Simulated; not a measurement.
# ZnNi (Pm-3m): phonon inputs changed

Which inputs matter for the phonons of ZnNi (Pm-3m), and which break the run?

Calculated with an electronic-structure code; DFT LDA, scalar-relativistic, plane waves, PAW.

The database entry behind the starting cell is an old determination (1936), so it need not match the best structure at ambient conditions.

### Step 1. Starting point

Symmetry: Pm-3m, No. 221, cubic system. The conventional cell has a = 2.806 Å, b = 2.806 Å, c = 2.806 Å, α = 90.00°, β = 90.00°, γ = 90.00°. Zn has 8 Ni at 2.43 Å nearest. Nearest to Ni lie 8 Zn at 2.43 Å. Farther neighbours are not listed.

Structure file:

```cif
data_structure
_symmetry_space_group_name_H-M 'Pm-3m'
_symmetry_Int_Tables_number 221
_cell_length_a 2.8063
_cell_length_b 2.8063
_cell_length_c 2.8063
_cell_angle_alpha 90.000
_cell_angle_beta 90.000
_cell_angle_gamma 90.000
_cell_volume 22.10
loop_
_atom_site_label
_atom_site_type_symbol
_atom_site_symmetry_multiplicity
_atom_site_Wyckoff_symbol
_atom_site_fract_x
_atom_site_fract_y
_atom_site_fract_z
_atom_site_occupancy
Zn1 Zn 1 b 0.50000 0.50000 0.50000 1
Ni1 Ni 1 a 0.00000 0.00000 0.00000 1
```

### Step 2. Phonons on a q mesh

The cell comes from relaxations at this level that are not shown. Stability and thermal properties need the whole zone. Linear response on a 4×4×4 q mesh gives force constants as far as a supercell of that size would.

The input, input.yaml:

```yaml
crystal:
  lattice:
    - [2.8063370132, 0.0, 0.0]
    - [0.0, 2.8063370132, 0.0]
    - [0.0, 0.0, 2.8063370132]
  atoms:
    - { symbol: Zn, position: [0.5, 0.5, 0.5] }
    - { symbol: Ni, position: [0.0, 0.0, 0.0] }
kpoints:
  mp_grid: { grid: [16, 16, 16] }
hamiltonian:
  xc: lda
scf:
  occupations: { method: methfessel_paxton, width: 0.15 }
output:
  eigenvalues: true
phonons:
  method: dfpt
  qmesh: [4, 4, 4]
  temperatures: { t_max: 1000, t_step: 50 }
  qpath:
    path:
      - [[0.0, 0.0, 0.0], [0.0, 0.5, 0.0], [0.5, 0.5, 0.0], [0.0, 0.0, 0.0], [0.5, 0.5, 0.5], [0.0, 0.5, 0.0]]
      - [[0.5, 0.5, 0.5], [0.5, 0.5, 0.0]]
    npoints: 10
```

Launch:

```sh
$ dft run input.yaml --threads 4 --pin off --max-ram 7168MiB --backend cpu --events-out ev --progress --plain --runs-dir out
```

Numbers of over 12 decimals in the logs are rounded to 6 here.

Output:

```text
Engine: dft, aarch64-unknown-linux-gnu
Pseudopotentials: kind: paw
Pseudopotential: Zn, paw, valence charge 12, recommended cutoff 420 eV (normal), Zn.paw
Pseudopotential: Ni, paw, valence charge 18, recommended cutoff 420 eV (normal), Ni.paw
Functional definition: SPW92
  exchange = slater_x
  correlation = pw_c
Crystal: 2 atoms, lattice volume = 22.101 Å³
Basis set: ecut = 420 eV, 437 PW (Γ), exchange–correlation on 40×40×40 points (8 copies of the dense FFT grid, shifted against one another)
Bands: 19, of which v1, the nominal top of the filled ones, is band 15 counted from 1 (14 counted from 0)
Symmetry: 48 space group operations
k-points: 165 of 4096
Non-local potential: Zn, projectors of the file, l = 0: 2, l = 1: 2, l = 2: 3, l = 3: 1
Non-local potential: Ni, projectors of the file, l = 0: 3, l = 1: 2, l = 2: 3, l = 3: 1
PAW form: soft (Blöchl's): semilocal exchange-correlation on the pseudo side does not see the compensation charge
PAW frozen core: Zn, regenerated for the run's functional, and the local potential with it (the file was generated under x = pbe(κ = 0.804, μ = 0.219515), c = pbe(β = 0.066725))
PAW frozen core: Ni, regenerated for the run's functional, and the local potential with it (the file was generated under x = pbe(κ = 0.804, μ = 0.219515), c = pbe(β = 0.066725))
PAW one-centre angular grid: Zn, 590 points (default); XC on 64 Gauss nodes
PAW one-centre angular grid: Ni, 590 points (default); XC on 64 Gauss nodes
Initial density: superposition of atomic densities (neutral atoms: chi_scale 0, normalization atom), corrected by the library's trained network
Initial wavefunctions: pseudopotential atomic-orbital guess
Functional: x = slater, c = lda
SCF iter   1: F=—  HF=-9020.209826 eV  |F-HF|=—  |Δ(HF+E_count)|=         —  Δρ=2.50e-2  dr2=7.54e-2  ethr=1.77e-3  ⟨swp⟩=5.0  Hψ=13851  notcnv=0
preconditioner: auto → none  [metal: Δε(μ)=0.021 eV  Ē_g=11.936 eV  σ=0.150 eV  W_gap=0.12  n_scr=6 (ndim 8)  ℏωp=37.0 eV  f_vac=0.000  D(μ)=1.38/eV (n_scr^D=18)  sad-step TF]
SCF iter   2: F=—  HF=-9020.201247 eV  |F-HF|=—  |Δ(HF+E_count)|=   8.58e-3  S|Δr|=    0.00e0  Δρ=1.10e-2  dr2=1.69e-2  ethr=2.51e-4  ⟨swp⟩=1.8  Hψ=4689  notcnv=0  defer=8
SCF iter   3: F=—  HF=-9020.199588 eV  |F-HF|=—  |Δ(HF+E_count)|=   1.66e-3  S|Δr|=    0.00e0  Δρ=2.17e-3  dr2=4.68e-4  ethr=5.64e-5  ⟨swp⟩=1.4  Hψ=3315  notcnv=0  defer=8
SCF iter   4: F=—  HF=-9020.199378 eV  |F-HF|=—  |Δ(HF+E_count)|=   2.10e-4  S|Δr|=    0.00e0  Δρ=5.93e-4  dr2=4.75e-5  ethr=1.56e-6  ⟨swp⟩=2.1  Hψ=4950  notcnv=0  defer=8
SCF iter   5: F=—  HF=-9020.199355 eV  |F-HF|=—  |Δ(HF+E_count)|=   2.31e-5  S|Δr|=    0.00e0  Δρ=1.43e-4  dr2=2.02e-6  ethr=1.58e-7  ⟨swp⟩=2.0  Hψ=4235  notcnv=0  defer=8
SCF iter   6: F=—  HF=-9020.199356 eV  |F-HF|=—  |Δ(HF+E_count)|=   1.13e-6  S|Δr|=    0.00e0  Δρ=1.76e-5  dr2=2.48e-8  ethr=6.75e-9  ⟨swp⟩=2.0  Hψ=5167  notcnv=0  defer=8
SCF iter   7: F=—  HF=-9020.199356 eV  |F-HF|=—  |Δ(HF+E_count)|=   1.33e-9  S|Δr|=    0.00e0  Δρ=2.24e-6  dr2=4.19e-10  ethr=8.26e-11  ⟨swp⟩=2.3  Hψ=4964  notcnv=0  defer=8
SCF iter   8: F=-9020.199356 eV  HF=-9020.199356 eV  |F-HF|=0.00e0  |Δ(HF+E_count)|=  4.91e-11  S|Δr|=    0.00e0  Δρ=9.56e-8  dr2=7.92e-13  ethr=1.00e-12  ⟨swp⟩=6.0  Hψ=18436  notcnv=0
SCF 1 converged in 8 iterations: F = -9020.199356 eV  dr2 = 7.92e-13
  greatest PAW one-centre occupation: 1.002 electrons in one spin orbital (limit 2), on the Ni atom at site 1 (counted from 0), in its partial waves of l = 1
Initial density: read from a saved state, or passed on in memory by an earlier SCF of this step, an earlier step, the calling program or the single point that the run made first
iter 1 solved again at ethr=1.39e-7 eV; its pass at ethr=3.10e-3 eV (dr2=4.16e-5 eV) is discarded
SCF iter   1: F=—  HF=-9020.199352 eV  |F-HF|=—  |Δ(HF+E_count)|=         —  Δρ=8.28e-7  dr2=8.34e-11  ethr=1.39e-7  ⟨swp⟩=3.1  Hψ=22918  notcnv=0
eigensolver tolerance schedule: the retry pair's looser diagonalisation over-reported the residual by 499066.15 of it (diagonalisation noise at an unbounded share of the residual, at the tolerance the schedule requests for it); recorded, not acted on — ethr = c·dr2/N_el stays at c = 1.0e-1
preconditioner: auto → none  [metal: Δε(μ)=0.020 eV  Ē_g=11.992 eV  σ=0.150 eV  W_gap=0.11  n_scr=6 (ndim 8)  ℏωp=37.0 eV  f_vac=0.000  D(μ)=1.30/eV (n_scr^D=18)]
SCF iter   2: F=—  HF=-9020.199356 eV  |F-HF|=—  |Δ(HF+E_count)|=   4.35e-6  S|Δr|=    0.00e0  Δρ=6.94e-7  dr2=5.66e-11  ethr=1.00e-12  ⟨swp⟩=3.9  Hψ=8812  notcnv=0
SCF iter   3: F=—  HF=-9020.199356 eV  |F-HF|=—  |Δ(HF+E_count)|=  5.46e-12  S|Δr|=    0.00e0  Δρ=3.67e-7  dr2=1.51e-11  ethr=1.00e-12  ⟨swp⟩=1.0  Hψ=3135  notcnv=0
SCF iter   4: F=-9020.199356 eV  HF=-9020.199356 eV  |F-HF|=0.00e0  |Δ(HF+E_count)|=  3.64e-12  S|Δr|=    0.00e0  Δρ=6.56e-8  dr2=2.85e-13  ethr=1.00e-12  ⟨swp⟩=3.4  Hψ=8737  notcnv=0
SCF 2 converged in 4 iterations: F = -9020.199356 eV  dr2 = 2.85e-13
phonons: the bands overlap, so this run is a metal and interpolates without the dipole-dipole term. If the crystal is really an insulator or semiconductor, its LO-TO splitting is missing
NSCF: frozen V_eff on 165 k-points
NSCF: frozen V_eff on 405 k-points
DFPT response loops at q = (0, 0, 0) (fractional): preconditioner auto → Kerker (q_TF=auto, 2.871 Å⁻¹) (partly filled bands, converged f_vac=0.000); β = 1.00, the filter's whole step (`scf.mixing.beta` (0.50) is not read by the response loops under this deck's `scf.mixing.preconditioner`; to damp them name `kerker` or `kerker_dos`, under which they read `scf.mixing.beta`, and type it under 1.00, their step now; both keys bind the ground state too); Broyden in place of MSR1
NSCF: frozen V_eff on 2592 k-points
DFPT response loops at q = (0, 0, 0.25) (fractional): mixed as the last ones told, above
NSCF: frozen V_eff on 1458 k-points
DFPT response loops at q = (0, 0, -0.5) (fractional): mixed as the last ones told, above
NSCF: frozen V_eff on 4608 k-points
DFPT response loops at q = (0, 0.25, 0.25) (fractional): mixed as the last ones told, above
NSCF: frozen V_eff on 2592 k-points
DFPT response loops at q = (0, 0.25, -0.5) (fractional): mixed as the last ones told, above
NSCF: frozen V_eff on 1458 k-points
DFPT response loops at q = (0, -0.5, -0.5) (fractional): mixed as the last ones told, above
NSCF: frozen V_eff on 4352 k-points
DFPT response loops at q = (0.25, 0.25, 0.25) (fractional): mixed as the last ones told, above
NSCF: frozen V_eff on 4608 k-points
DFPT response loops at q = (0.25, 0.25, -0.5) (fractional): mixed as the last ones told, above
NSCF: frozen V_eff on 2592 k-points
DFPT response loops at q = (0.25, -0.5, -0.5) (fractional): mixed as the last ones told, above
NSCF: frozen V_eff on 810 k-points
DFPT response loops at q = (-0.5, -0.5, -0.5) (fractional): mixed as the last ones told, above
SCF converged after 8 iterations
Stability not checked: this state was not tested for a lower state beside it, because cold or Methfessel-Paxton smearing, or corrected tetrahedra, fill the levels in a way that the test cannot read (fill_not_monotonic; see scf.lower_state_search)
Free energy (F): -9020.199356 eV
Harris-Foulkes:  -9020.199356 eV  (|F-HF|=0.00e0)
Internal energy: -9020.198214 eV  (E = F + TS)
E sigma→0 (E₀):  -9020.199071 eV
Entropy (-TS):   -0.001142 eV (-0.571 meV/atom)
Fermi energy:    16.408197 eV
--- Per-component energies (eV) ---
  E_band       = -196.444365
  E_kinetic    = 420.383200
  E_local      = -4938.874096  (includes V_loc(G=0)·N_el)
  E_nonlocal   = 1255.245251
  E_hartree    = 2078.521413
  E_xc         = -222.887917
  E_vxc        = -166.492643  (∫ρ·V_xc dr)
  E_paw        = -3319.083924  (= ΣΔE_a)
  E_vpaw       = -923.748968  (= ΣTr[D̂ρ^β])
  E_aug_tail   = 0.000112  (compensation charges beyond the density's cutoff)
  E_ewald      = -4295.493515
  E_core_change = 1.991262  (= ΣΔE_core)
  E_smearing   = -0.001142  (= −TS)
  E_closure    = -0.000000  (closes the sum)
  Σ components = -9020.199356   (vs F -9020.199356, Δ=0.00e0)
--- Band table (eV; the first three rows and the last of 165) ---
  k-point 0: bands = [... 11 lower, 13.9954, 15.3919, 15.3919, 15.3919, 23.8918, 23.8918, 23.8918, 29.7472]
  k-point 1: bands = [... 11 lower, 14.0012, 15.3499, 15.3499, 15.3877, 23.2267, 24.0267, 24.0267, 29.7758]
  k-point 2: bands = [... 11 lower, 14.0107, 15.2348, 15.2348, 15.3756, 21.7903, 24.4213, 24.4213, 29.8627]
  k-point 164: bands = [... 11 lower, 12.7848, 15.7502, 15.7502, 21.6206, 22.0875, 22.0875, 22.0875, 22.7230]
--- Phonons (Γ-DFPT): 2 representative perturbations + reference (Σ response iterations 8) ---
  ASR residual: 2.962e-5 → 0.000e0 eV/Å²; symmetrization residual: 6.446e-6 eV/Å²
  ASR residual per site (eV/Å²): 2.96e-5 2.93e-5
  Γ frequencies (cm⁻¹): 0.00 0.00 0.00 260.20 260.20 260.20
--- Phonons (arbitrary-q DFPT): 10 irreducible q on the 4×4×4 mesh ---
  q = [0.0000, 0.0000, 0.0000] (star 1, of the zone-centre solve; hermiticity 1.67e-6, symmetrization 4.12e-12): -0.00 -0.00 0.00 260.20 260.20 260.20
  q = [0.0000, 0.0000, 0.2500] (star 6, 4 solved perturbations in 4032 linear systems a pass and spin channel, the states on 1296 of 4096 k-point pairs; hermiticity 3.57e-7, symmetrization 8.24e-13): 106.71 106.71 128.89 241.78 241.78 250.34
  q = [0.0000, 0.0000, -0.5000] (star 3, 4 solved perturbations in 2268 linear systems a pass and spin channel, the states on 729 of 4096 k-point pairs; hermiticity 1.09e-7, symmetrization 5.45e-8): 184.16 184.16 194.92 194.92 210.91 223.65
  q = [0.0000, 0.2500, 0.2500] (star 12, 4 solved perturbations in 7056 linear systems a pass and spin channel, the states on 2304 of 4096 k-point pairs; hermiticity 1.04e-6, symmetrization 2.73e-13): 48.33 136.70 192.71 211.59 228.16 270.27
  q = [0.0000, 0.2500, -0.5000] (star 12, 6 solved perturbations on 1296 of 4096 k-point pairs; hermiticity 1.32e-6, symmetrization 5.25e-8): 116.91 119.36 182.29 197.12 262.06 264.88
  q = [0.0000, -0.5000, -0.5000] (star 3, 4 solved perturbations in 2268 linear systems a pass and spin channel, the states on 729 of 4096 k-point pairs; hermiticity 1.30e-6, symmetrization 4.02e-11): 66.26 66.26 180.17 200.01 286.86 286.86
  q = [0.2500, 0.2500, 0.2500] (star 8, 2 solved perturbations on 2176 of 4096 k-point pairs; hermiticity 4.14e-7, symmetrization 4.78e-13): 116.84 116.84 161.49 240.87 250.21 250.21
  q = [0.2500, 0.2500, -0.5000] (star 12, 4 solved perturbations in 7056 linear systems a pass and spin channel, the states on 2304 of 4096 k-point pairs; hermiticity 7.77e-7, symmetrization 5.36e-8): 116.35 125.84 188.01 196.72 259.75 265.51
  q = [0.2500, -0.5000, -0.5000] (star 6, 4 solved perturbations in 4032 linear systems a pass and spin channel, the states on 1296 of 4096 k-point pairs; hermiticity 1.16e-6, symmetrization 7.58e-8): 124.30 124.30 192.26 195.94 262.19 262.19
  q = [-0.5000, -0.5000, -0.5000] (star 1, 2 solved perturbations on 405 of 4096 k-point pairs; hermiticity 1.48e-11, symmetrization 7.43e-12): 186.60 186.60 186.60 210.55 210.55 210.55
  sum rule: each row above includes the acoustic sum rule's correction from the zone centre's row sums; it moved no ω² by more than (0.37 cm⁻¹)²
  mesh force constants: q→R imaginary residual 3.59e-18; ASR residual 2.962e-5 → 0.000e0 eV/Å²; symmetrization residual 8.882e-15 eV/Å²
  interpolated dispersion: 62 rows × 6 modes
  density of states and harmonic sums: on the 24×24×24 q-mesh, interpolated from the force constants of a 4×4×4 supercell (no non-analytic term)
  largest difference from the sums on the solved wave vectors: F 1.08e-2 eV, S 1.48e-5 and C_V 4.02e-6 eV/K
  zero-point energy: 0.069771 eV/cell   skipped modes (ω ≤ 0): 3   left out of the sums: 3.62e-5 of the cell's modes: C_V's classical limit lies that fraction below 3 k_B per atom; for a crystal, a wire or a layer, F and S can be off by more, and a phonons.interpolated_qmesh denser along its periods is the remedy for the sampling
```

Elapsed: 18 min, on 4 threads of Arm Neoverse N1, shared host; peak memory 3 GiB; 52 min of CPU time.

This step gave:

* volume per atom: 11.05 Å³
* gap on the k-mesh: 0 eV
* sum-rule residual before enforcement: 2.96e-5 eV/Å²
* lowest frequency on the path: 0 cm⁻¹
* point group: m-3m
* highest frequency on the path or at a solved wavevector: 286.9 cm⁻¹
* mean frequency: 187.6 cm⁻¹
* Debye temperature (second moment): 368 K
* logarithmic mean frequency: 174.2 cm⁻¹
* highest optical mode at the zone centre (no LO-TO term): 260.2 cm⁻¹
* lowest optical zone-centre mode: 260.2 cm⁻¹
* lowest mode on the q mesh (acoustic modes at Γ apart): 48.33 cm⁻¹
* zero-point energy per atom: 34.89 meV
* heat capacity at 300 K: 23.17 J/(mol atoms K)
* vibrational entropy at 300 K: 30.34 J/(mol atoms K)

Frequencies (cm⁻¹) solved at each irreducible wavevector; negative means imaginary. Frequencies by wavevector, by row:

```csv
q in reciprocal lattice units,star,mode 1,mode 2,mode 3,mode 4,mode 5,mode 6
0 0 0,1,0,0,0,260.2,260.2,260.2
0 0 0.25,6,106.7,106.7,128.9,241.8,241.8,250.3
0 0 -0.5,3,184.2,184.2,194.9,194.9,210.9,223.7
0 0.25 0.25,12,48.3,136.7,192.7,211.6,228.2,270.3
0 0.25 -0.5,12,116.9,119.4,182.3,197.1,262.1,264.9
0 -0.5 -0.5,3,66.3,66.3,180.2,200,286.9,286.9
0.25 0.25 0.25,8,116.8,116.8,161.5,240.9,250.2,250.2
0.25 0.25 -0.5,12,116.3,125.8,188,196.7,259.8,265.5
0.25 -0.5 -0.5,6,124.3,124.3,192.3,195.9,262.2,262.2
-0.5 -0.5 -0.5,1,186.6,186.6,186.6,210.6,210.6,210.6
```

Symmetry leaves 10 wavevectors to solve. The lowest mode among them, the acoustic zeros apart, lies at q = (0, 0.25, 0.25) and is real, 48.3 cm⁻¹.

### Step 3. Test: Gaussian smearing 0.3 eV

The change under test: Gaussian smearing 0.3 eV. Smearing changes how the states near the Fermi level or the gap screen a displacement. Against the base run the input also has a 2×2×2 q mesh.

input.yaml: that of step 2 with these lines changed.

```diff
@@ -13,3 +13,3 @@
 scf:
-  occupations: { method: methfessel_paxton, width: 0.15 }
+  occupations: { method: gaussian, width: 0.3 }
 output:
@@ -18,3 +18,3 @@
   method: dfpt
-  qmesh: [4, 4, 4]
+  qmesh: [2, 2, 2]
   temperatures: { t_max: 1000, t_step: 50 }
```

Output:

```text
[...]
Crystal: 2 atoms, lattice volume = 22.101 Å³
Basis set: ecut = 420 eV, 437 PW (Γ), exchange–correlation on 40×40×40 points (8 copies of the dense FFT grid, shifted against one another)
Bands: 19, of which v1, the nominal top of the filled ones, is band 15 counted from 1 (14 counted from 0)
Symmetry: 48 space group operations
k-points: 165 of 4096
[...]
SCF iter   1: F=—  HF=-9020.235742 eV  |F-HF|=—  |Δ(HF+E_count)|=         —  Δρ=2.59e-2  dr2=8.23e-2  ethr=1.77e-3  ⟨swp⟩=4.8  Hψ=13179  notcnv=0
[...]
SCF iter   8: F=-9020.224471 eV  HF=-9020.224471 eV  |F-HF|=5.46e-12  |Δ(HF+E_count)|=  1.46e-11  Δρ=1.07e-7  dr2=8.16e-13  ethr=1.00e-12  ⟨swp⟩=5.8  Hψ=18442  notcnv=0
SCF 1 converged in 8 iterations: F = -9020.224471 eV  dr2 = 8.16e-13
[...]
SCF iter   8: F=-9020.224471 eV  HF=-9020.224471 eV  |F-HF|=1.82e-12  |Δ(HF+E_count)|=    0.00e0  Δρ=3.10e-9  dr2=1.20e-15  ethr=1.00e-12  ⟨swp⟩=1.2  Hψ=7092  notcnv=0
SCF 2 converged in 8 iterations: F = -9020.224471 eV  dr2 = 1.20e-15
[...]
NSCF: frozen V_eff on 165 k-points
WARN: eigensolver did not converge in 2 slots of this pass, the one above among them; of largest residual over every band (k=44): 1 band(s) unlocked (lowest unlocked band 18, counted from 0; max residual 8.49e-6 eV among the unlocked bands, 8.49e-6 eV over every band); of lowest unlocked band (k=44): band 18
[...]
SCF converged after 8 iterations
Free energy (F): -9020.224471 eV
[...]
Internal energy: -9020.179195 eV  (E = F + TS)
E sigma→0 (E₀):  -9020.201833 eV
Entropy (-TS):   -0.045275 eV (-22.638 meV/atom)
Fermi energy:    16.402318 eV
[...]
--- Band table (eV; the first three rows and the last of 165) ---
  k-point 0: bands = [... 11 lower, 13.9888, 15.3844, 15.3844, 15.3844, 23.8920, 23.8920, 23.8920, 29.7461]
  k-point 1: bands = [... 11 lower, 13.9947, 15.3425, 15.3425, 15.3802, 23.2267, 24.0269, 24.0269, 29.7747]
  k-point 2: bands = [... 11 lower, 14.0043, 15.2275, 15.2275, 15.3681, 21.7899, 24.4214, 24.4214, 29.8618]
  k-point 164: bands = [... 11 lower, 12.7801, 15.7415, 15.7415, 21.6227, 22.0869, 22.0869, 22.0869, 22.7209]
[...]
ASR residual: 3.016e-5 → 0.000e0 eV/Å²; symmetrization residual: 5.789e-6 eV/Å²
  ASR residual per site (eV/Å²): 3.02e-5 2.27e-5
  Γ frequencies (cm⁻¹): 0.00 0.00 0.00 260.20 260.20 260.20
--- Phonons (arbitrary-q DFPT): 4 irreducible q on the 2×2×2 mesh ---
[...]
interpolated dispersion: 62 rows × 6 modes
[...]
```

Run time: 3.6 min. Hardware: 4 threads; peak memory 1.2 GiB; 8.4 min of CPU time.

This step gave:

```yaml
sum_rule_residual_before_enforcement: 3.02e-5 eV/Å²
highest_frequency_on_the_path_or_at_a_solved_wavevector: 287.2 cm⁻¹
mean_frequency: 188.5 cm⁻¹
lowest_mode_on_the_q_mesh_acoustic_modes_at_gamma_apart: 65.67 cm⁻¹
```

Frequencies (cm⁻¹) solved at each irreducible wavevector; negative means imaginary. Frequencies by wavevector, by row:

```csv
q in reciprocal lattice units,star,mode 1,mode 2,mode 3,mode 4,mode 5,mode 6
0 0 0,1,0,0,0,260.2,260.2,260.2
0 0 -0.5,3,184.2,184.2,195,195,211.1,224.9
0 -0.5 -0.5,3,65.7,65.7,180.1,199.5,287.2,287.2
-0.5 -0.5 -0.5,1,191.7,191.7,191.7,210.8,210.8,210.8
```

Patterns of degenerate modes are one choice out of their space. The modes at Γ (shares of kinetic energy by element, %):

```csv
mode,frequency (cm⁻¹),symmetry,Zn %,Ni %
1,0.0,acoustic,53,47
2,0.0,acoustic,53,47
3,0.0,acoustic,53,47
4,260.2,T1u,47,53
5,260.2,T1u,47,53
6,260.2,T1u,47,53
```

Displacements in mode 4 (260.2 cm⁻¹), the largest set to 1:
```
Zn1  0.00 -0.19 -0.90
Ni2  0.00  0.21  1.00
```

With Gaussian smearing 0.3 eV the modes at Γ move by less than 0.1 cm⁻¹.

[end of part 1 of 2]

[Logs are printed without paths, hosts, clocks, repeated set-up lines and the standing remarks that a program may print on its own settings, such as how far it seeks lower states.]

[Hosts, paths, dates, database ids (printed as entryN), source tags and the programs' standing remarks are cut or masked in the printed files.]
